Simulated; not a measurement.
**Se_O in CaO (Fm-3m), charge −1**

How does the lattice of CaO (Fm-3m) respond to Se_O at charge −1, and which states lie at the filling edge? The model is a cell of 54 host atoms with 1 O taken out and 1 Se put in.

Calculated with an electronic-structure code; plane-wave PAW DFT, r2SCAN; relaxation and single points of a defect supercell at fixed charge in a uniform background.

**1. Starting point**

The cell holds 54 atoms: 27 Ca, 26 O and 1 Se. Cell: a = 10.173 Å, b = 10.173 Å, c = 10.173 Å, α = 60.0°, β = 60.0°, γ = 60.0°. It derives from CaO (space group Fm-3m). Nearest the centre at fractional (0.500, 0.500, 0.500): Se28 at 0.00 Å, Ca51 at 2.40 Å, Ca47 at 2.40 Å, Ca35 at 2.40 Å, Ca45 at 2.40 Å, Ca29 at 2.40 Å, Ca33 at 2.40 Å, O22 at 3.39 Å. The cell carries charge −1.

As a file:

```xyz
54
Lattice="0.0000 7.1931 7.1931 7.1931 0.0000 7.1931 7.1931 7.1931 0.0000" Properties=species:S:1:pos:R:3 pbc="T T T"
Ca    0.0000    0.0000    0.0000
O     2.3977    2.3977    2.3977
Ca    2.3977    2.3977    0.0000
O     4.7954    4.7954    2.3977
Ca    4.7954    4.7954    0.0000
O     7.1931    7.1931    2.3977
Ca    2.3977    0.0000    2.3977
O     4.7954    2.3977    4.7954
Ca    4.7954    2.3977    2.3977
O     7.1931    4.7954    4.7954
Ca    7.1931    4.7954    2.3977
O     9.5908    7.1931    4.7954
Ca    4.7954    0.0000    4.7954
O     7.1931    2.3977    7.1931
Ca    7.1931    2.3977    4.7954
O     9.5908    4.7954    7.1931
Ca    9.5908    4.7954    4.7954
O    11.9885    7.1931    7.1931
Ca    0.0000    2.3977    2.3977
O     2.3977    4.7954    4.7954
Ca    2.3977    4.7954    2.3977
O     4.7954    7.1931    4.7954
Ca    4.7954    7.1931    2.3977
O     7.1931    9.5908    4.7954
Ca    2.3977    2.3977    4.7954
O     4.7954    4.7954    7.1931
Ca    4.7954    4.7954    4.7954
Se    7.1931    7.1931    7.1931
Ca    7.1931    7.1931    4.7954
O     9.5908    9.5908    7.1931
Ca    4.7954    2.3977    7.1931
O     7.1931    4.7954    9.5908
Ca    7.1931    4.7954    7.1931
O     9.5908    7.1931    9.5908
Ca    9.5908    7.1931    7.1931
O    11.9885    9.5908    9.5908
Ca    0.0000    4.7954    4.7954
O     2.3977    7.1931    7.1931
Ca    2.3977    7.1931    4.7954
O     4.7954    9.5908    7.1931
Ca    4.7954    9.5908    4.7954
O     7.1931   11.9885    7.1931
Ca    2.3977    4.7954    7.1931
O     4.7954    7.1931    9.5908
Ca    4.7954    7.1931    7.1931
O     7.1931    9.5908    9.5908
Ca    7.1931    9.5908    7.1931
O     9.5908   11.9885    9.5908
Ca    4.7954    4.7954    9.5908
O     7.1931    7.1931   11.9885
Ca    7.1931    7.1931    9.5908
O     9.5908    9.5908   11.9885
Ca    9.5908    9.5908    9.5908
O    11.9885   11.9885   11.9885
```

Known beforehand: the electronic dielectric constant, 3.85, and the static one, 16.67, computed on the host (DFPT, PBEsol, on the r2SCAN cell), and a cell off the functional's own equilibrium shifts the ionic part.

The cell's shortest repeat is 10.2 Å.

The total moment is held at 1 μB.

**2. Relaxing the atoms, r2SCAN**

Each atom starts 0.05 Å or so off its site in a random direction: a symmetric start keeps its symmetry, and would miss off-centre moves and Jahn–Teller distortions. Forces are taken at one point at (¼, ¼, ¼). The cell holds 1 electron more than the neutral one, with a uniform background that keeps it neutral on the whole. The electron count is odd, so at least one spin is unpaired; this run locks the moment at 1 μB.

The input, qm1_M1.relax/input.yaml:

```yaml
crystal:
  lattice:
    - [0.0, 2.39769239, 2.39769239]
    - [2.39769239, 0.0, 2.39769239]
    - [2.39769239, 2.39769239, 0.0]
  atoms:
    - { symbol: Ca, position: [0.0, 0.0, 0.0] }
    - { symbol: O, position: [0.5, 0.5, 0.5] }
  supercell: [3, 3, 3]
  defects: [{ substitution: { at: 27, symbol: Se } }]
total_charge: -1
basis:
  ecutwfc: 500
  xc_grid: 2
hamiltonian:
  xc: r2scan
  pseudopotentials: { kind: paw, paw: { folder: soft_1 } }
kpoints:
  mp_grid: { grid: [1, 1, 1], shift: [0.25, 0.25, 0.25] }
magnetization:
  spin_polarized: true
  initial_magnetization: 1
  spin_locking: { lock_magnetization: hard }
scf:
  occupations: { method: fixed }
  max_iter: 80
output:
  forces: true
  charged_corrections: { epsilon: 3.85, static_epsilon: 16.67 }
relax:
  f_tol: 0.02
  max_steps: 80
  random_displacement: { amplitude: 0.05, seed: 1522 }
checkpoint:
  write: "../qm1_M1.relax.run"
  compress: false
  write_wavefunctions: true
  write_every: 100000
```

Launch:

```
dft run input.yaml --threads 4 --pin off --max-ram 15073MiB --backend cpu --events-out ev --progress --plain --runs-dir out
```

Numbers of over 12 decimals in the logs are rounded to 6 here.

The log of the run:

```text
[... repeated set-up lines and file paths are left out, and long positions are rounded to six places ...]
Warning: This run holds its total moment fixed (magnetization.spin_locking.lock_magnetization: hard) and mixes its density by anderson or broyden (scf.mixing.algorithm, typed or taken by auto). [...]
Engine: dft, aarch64-unknown-linux-gnu
Pseudopotentials: kind: paw
Pseudopotential: Ca, paw, valence charge 10, recommended cutoff 500 eV (meta_gga), soft_1/Ca.paw
Pseudopotential: O, paw, valence charge 6, recommended cutoff 500 eV (meta_gga), soft_1/O.paw
Pseudopotential: Se, paw, valence charge 16, recommended cutoff 500 eV (meta_gga), soft_1/Se.paw
Functional definition: r2SCAN
  parameter k0 = 0.174
  parameter k1 = 0.065
  parameter a1 = 4.9479
  exchange = r2scan_x(k0 = k0, k1 = k1, a1 = a1)
  correlation = r2scan_c
Crystal: 54 atoms, lattice volume = 744.345 Å³
Basis set: ecut = 500 eV, 18883 PW (Γ), exchange–correlation on 150×150×150 points (8 copies of the dense FFT grid, shifted against one another)
Bands: 276, of which v1, the nominal top of the filled ones, is band 222 counted from 1 (221 counted from 0)
Symmetry: 1 space group operations
k-points: 1
Non-local potential: Ca, projectors of the file, l = 0: 3, l = 1: 2, l = 2: 2
Non-local potential: O, projectors of the file, l = 0: 2, l = 1: 2, l = 2: 1
Non-local potential: Se, projectors of the file, l = 0: 2, l = 1: 2, l = 2: 3, l = 3: 1
PAW form: soft (Blöchl's): semilocal exchange-correlation on the pseudo side does not see the compensation charge
PAW frozen core: Ca, regenerated for the run's functional (the file was generated under x = pbe(κ = 0.804, μ = 0.219515), c = pbe(β = 0.066725))
PAW frozen core: O, regenerated for the run's functional (the file was generated under x = pbe(κ = 0.804, μ = 0.219515), c = pbe(β = 0.066725))
PAW frozen core: Se, regenerated for the run's functional (the file was generated under x = pbe(κ = 0.804, μ = 0.219515), c = pbe(β = 0.066725))
PAW one-centre angular grid: Ca, 302 points (default); XC on 160 Gauss nodes
PAW one-centre angular grid: O, 302 points (default); XC on 160 Gauss nodes
PAW one-centre angular grid: Se, 590 points (default); XC on 160 Gauss nodes
Initial density: superposition of atomic densities (chi_scale 0.1, normalization cell, long waves kept (reshape's long-wave potential 0.30 eV rms))
Starting moments: Σ|m| = 1 μB on 54 of 54 sites
Initial wavefunctions: pseudopotential atomic-orbital guess
Functional: x = r2scan, c = r2scan; τ floored in thin density (d = 2e-4 eV/Å³)
SCF iter   1: F=—  HF=-69539.525433 eV  |F-HF|=—  |Δ(HF+E_count)|=         —  Δρ=4.77e-2 (↑4.77e-2 ↓4.70e-2)  dr2=6.73e1  dr2_τ=3.60e-1  dr2_m=2.34e-2  M=1.000 μB ∫|m|=1.019 μB  β_m=1.20  ethr=3.10e-3  ⟨swp⟩=7.0  Hψ=2610  notcnv=0  defer=104
preconditioner: auto → Resta (q_TF=auto, 2.502 Å⁻¹)  ε∞=3.1  [insulator: Δε(μ)=0.014 eV  Ē_g=18.123 eV  n_scr=180 (ndim 8)  ℏωp=26.5 eV  f_vac=0.000  ε∞_Penn≈3.1]
spin=Collinear: Resta preconditioning applied to the charge; magnetization (m = ρ↑ − ρ↓) channel mixes plain (no charge-response kernel on spin).
SCF iter   2: F=—  HF=-69531.383968 eV  |F-HF|=—  |Δ(HF+E_count)|=    8.14e0  Δρ=1.87e-2 (↑1.86e-2 ↓1.87e-2)  dr2=1.27e1  dr2_τ=2.48e-1  dr2_m=2.77e-3  M=1.000 μB ∫|m|=1.071 μB  β_m=1.20  ethr=3.10e-3  ⟨swp⟩=4.0  Hψ=1109  notcnv=0  defer=103  κ⁻¹=1.0e0(r=1)
SCF iter   3: F=—  HF=-69530.822950 eV  |F-HF|=—  |Δ(HF+E_count)|=   5.61e-1  Δρ=1.17e-2 (↑1.16e-2 ↓1.17e-2)  dr2=4.94e0  dr2_τ=4.81e-2  dr2_m=9.28e-4  M=1.000 μB ∫|m|=1.092 μB  β_m=1.20  ethr=2.86e-3  ⟨swp⟩=5.0  Hψ=993  notcnv=0  defer=104  κ⁻¹=3.4e-2(r=2)
SCF iter   4: F=—  HF=-69531.994782 eV  |F-HF|=—  |Δ(HF+E_count)|=    1.17e0  Δρ=4.91e-3 (↑4.91e-3 ↓4.86e-3)  dr2=6.69e-1  dr2_τ=9.21e-3  dr2_m=8.51e-4  M=1.000 μB ∫|m|=1.105 μB  β_m=1.20  ethr=1.11e-3  ⟨swp⟩=5.0  Hψ=1181  notcnv=0  defer=104  κ⁻¹=6.8e-3(r=3)
SCF iter   5: F=—  HF=-69532.157494 eV  |F-HF|=—  |Δ(HF+E_count)|=   1.63e-1  Δρ=2.91e-3 (↑2.88e-3 ↓2.91e-3)  dr2=1.87e-1  dr2_τ=3.59e-3  dr2_m=2.14e-4  M=1.000 μB ∫|m|=1.114 μB  β_m=1.20  ethr=1.51e-4  ⟨swp⟩=2.5  Hψ=759  notcnv=0  defer=104  κ⁻¹=1.0e-3(r=4)
SCF iter   6: F=—  HF=-69532.206471 eV  |F-HF|=—  |Δ(HF+E_count)|=   4.90e-2  Δρ=8.67e-4 (↑8.02e-4 ↓8.67e-4)  dr2=1.29e-2  dr2_τ=2.82e-4  dr2_m=5.29e-4  M=1.000 μB ∫|m|=1.119 μB  β_m=1.20  ethr=4.23e-5  ⟨swp⟩=5.0  Hψ=638  notcnv=0  defer=105  κ⁻¹=1.1e-4(r=5)
SCF iter   7: F=—  HF=-69532.211142 eV  |F-HF|=—  |Δ(HF+E_count)|=   4.67e-3  Δρ=4.98e-4 (↑4.98e-4 ↓4.35e-4)  dr2=5.28e-3  dr2_τ=1.01e-4  dr2_m=8.72e-5  M=1.000 μB ∫|m|=1.117 μB  β_m=1.20  ethr=2.90e-6  ⟨swp⟩=3.5  Hψ=905  notcnv=0  defer=105  κ⁻¹=6.8e-5(r=6)
SCF iter   8: F=—  HF=-69532.214407 eV  |F-HF|=—  |Δ(HF+E_count)|=   3.26e-3  Δρ=2.94e-4 (↑2.94e-4 ↓2.81e-4)  dr2=2.59e-3  dr2_τ=3.37e-5  dr2_m=1.07e-5  M=1.000 μB ∫|m|=1.116 μB  β_m=1.20  ethr=1.19e-6  ⟨swp⟩=3.0  Hψ=936  notcnv=0  defer=105  κ⁻¹=1.3e-5(r=7)
SCF iter   9: F=—  HF=-69532.215065 eV  |F-HF|=—  |Δ(HF+E_count)|=   6.58e-4  Δρ=1.47e-4 (↑1.20e-4 ↓1.47e-4)  dr2=4.58e-4  dr2_τ=8.15e-6  dr2_m=7.62e-6  M=1.000 μB ∫|m|=1.115 μB  β_m=1.20  ethr=5.85e-7  ⟨swp⟩=2.5  Hψ=855  notcnv=0  defer=105  κ⁻¹=5.0e-6(r=8)
SCF iter  10: F=—  HF=-69532.215302 eV  |F-HF|=—  |Δ(HF+E_count)|=   2.37e-4  Δρ=6.53e-5 (↑6.53e-5 ↓6.05e-5)  dr2=6.86e-5  dr2_τ=2.33e-6  dr2_m=5.54e-6  M=1.000 μB ∫|m|=1.114 μB  β_m=1.20  ethr=1.03e-7  ⟨swp⟩=2.5  Hψ=851  notcnv=0  defer=105  κ⁻¹=7.9e-6(r=8)
SCF iter  11: F=—  HF=-69532.215345 eV  |F-HF|=—  |Δ(HF+E_count)|=   4.31e-5  Δρ=5.03e-5 (↑5.03e-5 ↓4.18e-5)  dr2=4.38e-5  dr2_τ=1.23e-6  dr2_m=1.71e-6  M=1.000 μB ∫|m|=1.114 μB  β_m=1.20  ethr=1.55e-8  ⟨swp⟩=3.0  Hψ=852  notcnv=0  defer=105  κ⁻¹=2.4e-6(r=8)
SCF iter  12: F=—  HF=-69532.215363 eV  |F-HF|=—  |Δ(HF+E_count)|=   1.84e-5  Δρ=2.56e-5 (↑2.56e-5 ↓2.55e-5)  dr2=9.43e-6  dr2_τ=3.84e-7  dr2_m=1.93e-7  M=1.000 μB ∫|m|=1.113 μB  β_m=1.20  ethr=2.26e-9  ⟨swp⟩=2.5  Hψ=1873  notcnv=0  κ⁻¹=6.3e-6(r=8)
SCF iter  13: F=-69532.215371 eV  HF=-69532.215369 eV  |F-HF|=1.38e-6  |Δ(HF+E_count)|=   6.23e-6  Δρ=1.41e-5 (↑1.41e-5 ↓1.37e-5)  dr2=2.57e-6  dr2_τ=9.98e-8  dr2_m=4.33e-8  M=1.000 μB ∫|m|=1.113 μB  ethr=2.13e-9  ⟨swp⟩=4.5  Hψ=1449  notcnv=0
SCF 1 converged in 13 iterations: F = -69532.215371 eV  dr2 = 2.57e-6
  greatest PAW one-centre occupation: 1.000 electrons in one spin orbital (limit 2), on the Se atom at site 27 (counted from 0), in its partial waves of l = 2
[...]
relax step   4: F+E_penalty+E_count = -69535.31757413 eV  Δ(F+E_penalty+E_count) = -3.545e-2 eV  max|allowed force component| = 7.214e-2 eV/Å  Δτ_max = 0.0233 Å  (8 SCF iters, dr2 threshold 6.23e-6 eV, accepted)
relax step   5: F+E_penalty+E_count = -69535.31699185 eV  Δ(F+E_penalty+E_count) = +5.823e-4 eV  max|allowed force component| = 6.777e-2 eV/Å  Δτ_max = 0.0182 Å  (11 SCF iters, rejected (line search))
relax step   6: F+E_penalty+E_count = -69535.32039492 eV  Δ(F+E_penalty+E_count) = -2.821e-3 eV  max|allowed force component| = 5.599e-3 eV/Å  Δτ_max = 0.0090 Å  (8 SCF iters, accepted)
relax step   7: F+E_penalty+E_count = -69535.32042116 eV  Δ(F+E_penalty+E_count) = -2.625e-5 eV  max|allowed force component| = 2.453e-3 eV/Å  Δτ_max = 0.0004 Å  (5 SCF iters, accepted)
SCF iter   1: F=—  HF=-69535.320422 eV  |F-HF|=—  |Δ(HF+E_count)|=         —  Δρ=1.39e-5 (↑1.39e-5 ↓1.33e-5)  dr2=3.86e-6  dr2_τ=1.60e-5  dr2_m=5.52e-9  M=1.000 μB ∫|m|=1.125 μB  β_m=1.20  ethr=1.31e-8  ⟨swp⟩=4.5  Hψ=980  notcnv=0  defer=96
SCF iter   2: F=—  HF=-69535.320428 eV  |F-HF|=—  |Δ(HF+E_count)|=   6.06e-6  Δρ=8.67e-6 (↑8.62e-6 ↓8.67e-6)  dr2=1.84e-6  dr2_τ=3.90e-8  dr2_m=4.51e-10  M=1.000 μB ∫|m|=1.125 μB  β_m=1.20  ethr=8.72e-10  ⟨swp⟩=2.0  Hψ=1025  notcnv=0  defer=96  κ⁻¹=1.0e0(r=1)
SCF iter   3: F=—  HF=-69535.320428 eV  |F-HF|=—  |Δ(HF+E_count)|=   1.99e-7  Δρ=4.89e-6 (↑4.89e-6 ↓4.85e-6)  dr2=5.80e-7  dr2_τ=1.31e-8  dr2_m=3.40e-11  M=1.000 μB ∫|m|=1.125 μB  β_m=1.20  ethr=4.16e-10  ⟨swp⟩=1.5  Hψ=459  notcnv=0  defer=96  κ⁻¹=2.4e-2(r=2)
SCF iter   4: F=-69535.320428 eV  HF=-69535.320428 eV  |F-HF|=5.40e-9  |Δ(HF+E_count)|=   6.41e-8  Δρ=1.46e-6 (↑1.44e-6 ↓1.46e-6)  dr2=5.30e-8  dr2_τ=1.10e-9  dr2_m=5.16e-11  M=1.000 μB ∫|m|=1.125 μB  ethr=2.26e-11  ⟨swp⟩=2.0  Hψ=1607  notcnv=0
SCF 8 converged in 4 iterations: F = -69535.320428 eV  dr2 = 5.30e-8
relax step   8: F+E_penalty+E_count = -69535.32042808 eV  Δ(F+E_penalty+E_count) = -6.911e-6 eV  max|allowed force component| = 1.063e-3 eV/Å  Δτ_max = 0.0004 Å  (4 SCF iters, accepted)
NSCF: frozen V_eff on 1 k-points
the band table was solved once a step of the walk had ended and its energy, with any forces and stress, was formed, with the checks that follow a solve (2506 applications of the Hamiltonian). They found nothing against the state; [...]
iter 1 solved again at ethr=1.20e-11 eV; its pass at ethr=3.10e-3 eV (dr2=5.30e-8 eV) is discarded
SCF iter   1: F=—  HF=-69535.320428 eV  |F-HF|=—  |Δ(HF+E_count)|=         —  Δρ=1.46e-6 (↑1.44e-6 ↓1.46e-6)  dr2=5.30e-8  dr2_τ=1.10e-9  dr2_m=5.11e-11  M=1.000 μB ∫|m|=1.125 μB  β_m=1.20  ethr=1.20e-11  ⟨swp⟩=1.0  Hψ=1536  notcnv=0
SCF iter   2: F=-69535.320428 eV  HF=-69535.320428 eV  |F-HF|=5.34e-9  |Δ(HF+E_count)|=   5.14e-9  Δρ=1.07e-6 (↑1.06e-6 ↓1.07e-6)  dr2=3.00e-8  dr2_τ=5.36e-10  dr2_m=1.12e-11  M=1.000 μB ∫|m|=1.125 μB  ethr=1.20e-11  ⟨swp⟩=2.0  Hψ=1003  notcnv=0
SCF 9 converged in 2 iterations: F = -69535.320428 eV  dr2 = 3.00e-8
NSCF: frozen V_eff on 1 k-points
the band table was solved once a step of the walk had ended and its energy, with any forces and stress, was formed, with the checks that follow a solve (1748 applications of the Hamiltonian). They found nothing against the state; [...]
SCF converged after 2 iterations
Stability not checked: this state was not tested for a lower state beside it, because the mixer in use, unlike msr1, does not test its closes by its own steps (another_mixer; see scf.mixing.algorithm and scf.lower_state_search)
Magnetization: 1.0000 μB (222.0000 up, 221.0000 down)
Absolute magnetization: 1.1263 μB (∫|ρ↑−ρ↓|, with the PAW one-centre terms)
Spin contamination: 0.0004 ħ² per cell (⟨S²⟩ above its minimum at these occupations)
Per-site moments (μB) at R_I (Å): [(0.00930181, 0.967113), (-0.00110755, 0.988856), (0.013987, 0.971803), [... 51 left out ...]
Free energy (F): -69535.320428 eV
Harris-Foulkes:  -69535.320428 eV  (|F-HF|=5.34e-9)
Internal energy: -69535.320428 eV  (E = F + TS)
E sigma→0 (E₀):  -69535.320428 eV
Fermi energy:    12.188792 (↑ 12.188792, ↓ 7.959832) eV
--- Per-component energies (eV) ---
  E_band       = -3281.771931
  E_kinetic    = 11509.183395
  E_local      = -26094.808233  (includes V_loc(G=0)·N_el)
  E_nonlocal   = 3412.577570
  E_hartree    = 9192.006454
  E_xc         = -5431.759841
  E_vxc        = -7714.174818  (∫ρ·V_xc dr)
  E_paw        = -29946.370181  (= ΣΔE_a)
  E_vpaw       = -3249.307939  (= ΣTr[D̂ρ^β])
  E_aug_tail   = 0.007037  (compensation charges beyond the density's cutoff)
  E_vtau       = 470.737831  (kinetic-family band-sum trace: ∫τ·v_τ [+ j·A + Jᵃ·Aᵃ] dr)
  E_ewald      = -32167.603430
  E_core_change = -8.553199  (= ΣΔE_core)
  E_smearing   = -0.000000  (= −TS)
  E_closure    = -0.000000  (closes the sum)
  E_deformation_potential = -19.619210  (in the stress; not in F)
  Σ components = -69535.320428   (vs F -69535.320428, Δ=0.00e0)
--- Forces (eV/Å), atoms counted from 1 ---
  atom   1  Ca     0.00110470    -0.00058101    -0.00038355
  atom   2  O      0.00154013    -0.00056728    -0.00034201
  [... 9 atoms left out ...]
  atom  12  O      0.00116592    -0.00082925    -0.00099292
  [... 15 atoms left out ...]
  atom  28  Se     0.00090745    -0.00062102    -0.00047738
  atom  29  Ca     0.00133133    -0.00013432     0.00045737
  atom  30  O      0.00131087    -0.00045597    -0.00065802
  [... 1 atom left out ...]
  atom  32  O      0.00096847    -0.00111249     0.00005267
  atom  33  Ca     0.00111997    -0.00006652    -0.00101513
  [... 1 atom left out ...]
  atom  35  Ca    -0.00008088    -0.00037959    -0.00026730
  [... 9 atoms left out ...]
  atom  45  Ca     0.00145219    -0.00035066     0.00008793
  [... 1 atom left out ...]
  atom  47  Ca     0.00132493    -0.00143914    -0.00041640
  [... 3 atoms left out ...]
  atom  51  Ca     0.00094446    -0.00011441    -0.00151757
  [... 3 atoms left out ...]
  max |Σ_I F_I| component: 5.27e-2 eV/Å
--- Charged-cell corrections in eV (Makov–Payne, q = -1.000 e, ε = 16.670) ---
  F (periodic)     = -69535.320428  (uncorrected; the corrections below are reported, never added to it)
  E_corr1          = +0.137647  (monopole, q²α_M/2εL)
  F Makov-Payne    = -69535.182781  (F + E_corr1; no measured alignment; for a localised charge, not one spread in a band: unchecked)
  no potential alignment in this run, which stands beside a crystal: run the host's input off dft write-host-input, and read the two finished runs by dft place-levels (neither reads a slab, a wire or a sheet, whose cell leaves a vacuum)
--- Band table (eV) ---
  k-point 0 ↑: bands = ["-37.4394", "-37.4394", "-37.4256", "-37.4222", [... 268 left out ...] "16.0198", "16.0502", "16.1176", "16.1833"]
  k-point 0 ↓: bands = ["-37.4399", "-37.4399", "-37.4259", "-37.4217", [... 268 left out ...] "16.0744", "16.0774", "16.1510", "16.2259"]
--- Relaxed structure (8 steps of the walk, 7 accepted, 0 SCFs on fresh bases) ---
  F+E_penalty+E_count = -69535.32042808 eV   max|allowed force component| = 1.063e-3 eV/Å
  atoms:
    - { symbol: Ca, position: [-0.000837, 0.000417, 0.000311] }
    - { symbol: O, position: [0.165558, 0.166930, 0.166809] }
    [... 9 atoms left out ...]
    - { symbol: O, position: [0.160929, 0.500448, 0.838491] }
    [... 15 atoms left out ...]
    - { symbol: Se, position: [0.499171, 0.500415, 0.500311] }
    - { symbol: Ca, position: [0.318747, 0.318641, 0.681704] }
    - { symbol: O, position: [0.498949, 0.501112, 0.837903] }
    [... 1 atom left out ...]
    - { symbol: O, position: [0.499114, 0.838645, 0.162148] }
    - { symbol: Ca, position: [0.317357, 0.681838, 0.319925] }
    [... 1 atom left out ...]
    - { symbol: Ca, position: [0.317725, 0.682222, 0.680703] }
    [... 9 atoms left out ...]
    - { symbol: Ca, position: [0.680536, 0.320021, 0.318526] }
    [... 1 atom left out ...]
    - { symbol: Ca, position: [0.679546, 0.319005, 0.682115] }
    [... 3 atoms left out ...]
    - { symbol: Ca, position: [0.680928, 0.680841, 0.318899] }
    [... 3 atoms left out ...]
```

Run time: 5.3 min. Hardware: 4 threads of Arm Neoverse V1, shared host; peak memory 3.2 GiB.

The steps of the relaxation:

| step | energy less that of the first step (eV) | largest force component (eV/Å) |
| --- | --- | --- |
| 1 | 0.0000 | 4.8211 |
| 2 | -2.7940 | 0.7144 |
| 3 | -3.0668 | 0.3157 |
| 4 | -3.1022 | 0.0721 |
| 5 | -3.1016 | 0.0678 |
| 6 | -3.1050 | 0.0056 |
| 7 | -3.1050 | 0.0025 |
| 8 | -3.1051 | 0.0011 |

Relaxation step 5 was tried and not accepted.

The atoms that moved most (Å, from the sites as typed, ahead of the random displacement, the mean shift of all atoms taken out):

```csv
atom,dx,dy,dz,length
Ca45,-0.208,-0.003,0.007,0.208
Ca47,0.003,0.208,-0.007,0.208
Ca51,-0.007,0.003,0.208,0.208
Ca29,-0.003,0.007,-0.207,0.208
Ca33,0.007,-0.207,-0.003,0.207
Ca35,0.207,-0.007,0.003,0.207
O42,-0.005,0.053,0.004,0.054
O38,-0.053,0.005,-0.004,0.054
```

The largest force component ends at 0.0011 eV/Å, within the tolerance of 0.02 eV/Å. The energy fell by 3.11 eV, counted from the randomly displaced start.

Neighbours of Se28 at the end:

```csv
atom,distance (Å)
Ca45,2.605
Ca47,2.605
Ca51,2.605
Ca29,2.605
Ca35,2.605
Ca33,2.605
O44,3.435
O24,3.435
O16,3.435
O46,3.437
O26,3.437
O30,3.437
O22,3.437
O34,3.437
O10,3.437
O40,3.440
```

(Continued in part 2 of 2.)

[Logs are printed without paths, hosts, clocks, repeated set-up lines and the standing remarks that a program may print on its own settings, such as how far it seeks lower states.]

[Hosts, paths, dates, database ids (printed as entryN), source tags and the programs' standing remarks are cut or masked in the printed files.]

[A defect's name tells the site on which it was built; relaxed atoms can leave that site.]

[For some hosts the program warned that the k-mesh of the response run may be too coarse for force constants and the static dielectric constant; such warnings are not shown here.]
